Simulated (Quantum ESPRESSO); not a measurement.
The Y L₃ edge of atom 1 in YB2 (P6/mmm), with 12 B at 2.71 Å (12-fold, site symmetry 6/mmm), was computed in 2 ways: excited-electron core hole (neutral cell) and no core hole. Program and functional: Quantum ESPRESSO XSpectra, LDA, Lorentzian half width 0.75 eV up to 4 eV, rising linearly to 1.75 eV at 25 eV (not a setting of the program: the run's 0.4 eV curve was folded afterwards with a further Lorentzian); cells of 3 and 18 atoms (the run without a hole in the smaller).

Each run is counted from its own lowest empty level or Fermi level and scaled to a mean of 1 over its first 20 eV.

| E (eV) | run 1 | run 2 |
| --- | --- | --- |
| -2.0 | 0.15 | 0.10 |
| -1.5 | 0.18 | 0.12 |
| -1.0 | 0.25 | 0.15 |
| -0.5 | 0.35 | 0.21 |
| 0.0 | 0.54 | 0.30 |
| 0.5 | 0.72 | 0.39 |
| 1.0 | 0.83 | 0.42 |
| 1.5 | 1.02 | 0.45 |
| 2.0 | 1.33 | 0.55 |
| 2.5 | 1.66 | 0.70 |
| 3.0 | 2.02 | 0.87 |
| 3.5 | 2.37 | 1.03 |
| 4.0 | 2.68 | 1.20 |
| 4.5 | 2.63 | 1.43 |
| 5.0 | 2.29 | 1.64 |
| 5.5 | 2.04 | 1.85 |
| 6.0 | 1.83 | 2.01 |
| 6.5 | 1.61 | 2.10 |
| 7.0 | 1.41 | 2.11 |
| 7.5 | 1.23 | 2.04 |
| 8.0 | 1.08 | 1.91 |
| 8.5 | 0.95 | 1.76 |
| 9.0 | 0.84 | 1.56 |
| 9.5 | 0.76 | 1.35 |
| 10.0 | 0.72 | 1.22 |
| 10.5 | 0.70 | 1.14 |
| 11.0 | 0.66 | 1.07 |
| 11.5 | 0.61 | 1.00 |
| 12.0 | 0.55 | 0.92 |
| 12.5 | 0.50 | 0.81 |
| 13.0 | 0.46 | 0.71 |
| 13.5 | 0.43 | 0.63 |
| 14.0 | 0.42 | 0.58 |
| 14.5 | 0.41 | 0.54 |
| 15.0 | 0.42 | 0.53 |
| 15.5 | 0.44 | 0.53 |
| 16.0 | 0.46 | 0.54 |
| 16.5 | 0.47 | 0.55 |
| 17.0 | 0.48 | 0.56 |
| 17.5 | 0.50 | 0.58 |
| 18.0 | 0.50 | 0.58 |
| 18.5 | 0.50 | 0.59 |
| 19.0 | 0.50 | 0.59 |
| 19.5 | 0.49 | 0.58 |
| 20.0 | 0.48 | 0.56 |
| 20.5 | 0.48 | 0.55 |
| 21.0 | 0.49 | 0.55 |
| 21.5 | 0.51 | 0.55 |
| 22.0 | 0.53 | 0.57 |
| 22.5 | 0.55 | 0.59 |
| 23.0 | 0.57 | 0.61 |
| 23.5 | 0.58 | 0.63 |
| 24.0 | 0.59 | 0.64 |
| 24.5 | 0.59 | 0.65 |
| 25.0 | 0.61 | 0.66 |
| 25.5 | 0.63 | 0.68 |
| 26.0 | 0.65 | 0.70 |
| 26.5 | 0.66 | 0.72 |
| 27.0 | 0.66 | 0.72 |
| 27.5 | 0.65 | 0.72 |
| 28.0 | 0.64 | 0.71 |
| 28.5 | 0.62 | 0.71 |
| 29.0 | 0.61 | 0.71 |
| 29.5 | 0.60 | 0.71 |
| 30.0 | 0.59 | 0.71 |
| 30.5 | 0.58 | 0.71 |
| 31.0 | 0.57 | 0.70 |
| 31.5 | 0.56 | 0.69 |
| 32.0 | 0.55 | 0.68 |

Question: Which run is which?

Run 1: excited-electron core hole (neutral cell) (area from −2 to 6 eV 11.0, main maxima 4.2 eV (2.72) and 26.6 eV (0.66)). Run 2: no core hole (area from −2 to 6 eV 6.2, main maxima 6.8 eV (2.12) and 27.0 eV (0.72)). With each curve scaled to its own mean, the area from −2 to 6 eV with the hole is 11.0 against 6.2, and the centre of weight from −1 to 20 eV moves by -1.7 eV: the hole pulls the absorber's empty states down.

Wall times in the study that this comes from, which may hold more runs than are used here (LDA, YB2, cutoff 43 Ry), all on 4 MPI ranks of Arm Neoverse V2, shared host:

| program | run | atoms | k-mesh | core hole | wall time |
| --- | --- | --- | --- | --- | --- |
| Quantum ESPRESSO's pw.x | SCF | 3 | 9×9×7 | – | 3.5 s |
| Quantum ESPRESSO's xspectra.x | absorption spectrum | 3 | 8×8×6 | – | 81 s |
| Quantum ESPRESSO's pw.x | SCF | 18 | 5×5×4 | XCH | 52 s |
| Quantum ESPRESSO's xspectra.x | absorption spectrum | 18 | 5×5×3 | XCH | 9.1 min |

Each time is that of one step. Some steps read the files of earlier runs, which need not all be listed here.

[Hosts, paths, dates, database ids (printed as entryN), source tags and the programs' standing remarks are cut or masked in the printed files.]

[Lists of maxima count a maximum above −3 eV only where it reaches 4 % of the highest in the window and stands out from its surroundings by 2 % of it (1.5 % where it reaches 55 %); shoulders and weaker maxima are passed over, and of the rest the first, up to two pre-edge ones and the few strongest are named.]

[This study's Quantum ESPRESSO runs used version 7.5.]
